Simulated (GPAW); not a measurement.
Entries from a set of simulations; values are calculated unless marked as measured.

CsPbCl3: optical spectrum from first principles. Symmetry: Pm-3m, No. 221, cubic system. Conventional cell: a = 5.605 Å, b = 5.605 Å, c = 5.605 Å, α = 90.00°, β = 90.00°, γ = 90.00°. Nearest to Pb lie 6 Cl at 2.80 Å. Nearest to Cs lie 12 Cl at 3.96 Å. Cl has 2 Pb at 2.80 Å and 4 Cs at 3.96 Å nearest. Farther neighbours and most contacts between anions are not listed. The calculation used DFT, PBE, plane-wave PAW (GPAW data sets), scalar-relativistic, RPA, optical limit (and 1 further level or step) in GPAW 26.7.0, with response mesh 6×6×6, line width 0.15 eV, local field cutoff 50 eV, cutoff 500 eV, RPA kernel in one of its runs. The electronic dielectric constant ε∞, mean over x, y and z (by symmetry where fewer were run) (RPA) is 3.93 and the main peak of Im epsilon, first axis is 3.62 eV. It took 2 runs, 16 min in all on 1 thread of Arm Neoverse V1, shared host (the runs of this entry). At this level (PBE, RPA) CsPbCl3 has ε∞ = 3.93 and n = 2.01 at 1550 nm, and Im ε peaks at 3.6 eV. On the mesh the gap is 1.87 eV and the least direct gap 1.87 eV. Excitons and phonon-assisted transitions are missing; PBE gaps are as a rule too small, which pulls the onset down and ε∞ up, while the missing spin-orbit coupling works the other way with such heavy atoms. Distinct maxima of Im ε, read by a parabola through the highest points, lie at 3.04 eV (3.2), 3.62 eV (3.8), 4.41 eV (3.2) and 5.71 eV (2.9).

```xyz
5
Lattice="5.6050 0.0000 0.0000 0.0000 5.6050 0.0000 0.0000 0.0000 5.6050" Properties=species:S:1:pos:R:3 pbc="T T T"
Pb    2.8025    2.8025    2.8025
Cs    0.0000    0.0000    0.0000
Cl    2.8025    0.0000    2.8025
Cl    0.0000    2.8025    2.8025
Cl    2.8025    2.8025    0.0000
```

[Machine, clock and banner lines and Python warnings are left out of the logs.]

[Logs are printed without paths, hosts, clocks, repeated set-up lines and the standing remarks that a program may print on its own settings, such as how far it seeks lower states.]

[Hosts, paths, dates, database ids (printed as entryN), source tags and the programs' standing remarks are cut or masked in the printed files.]
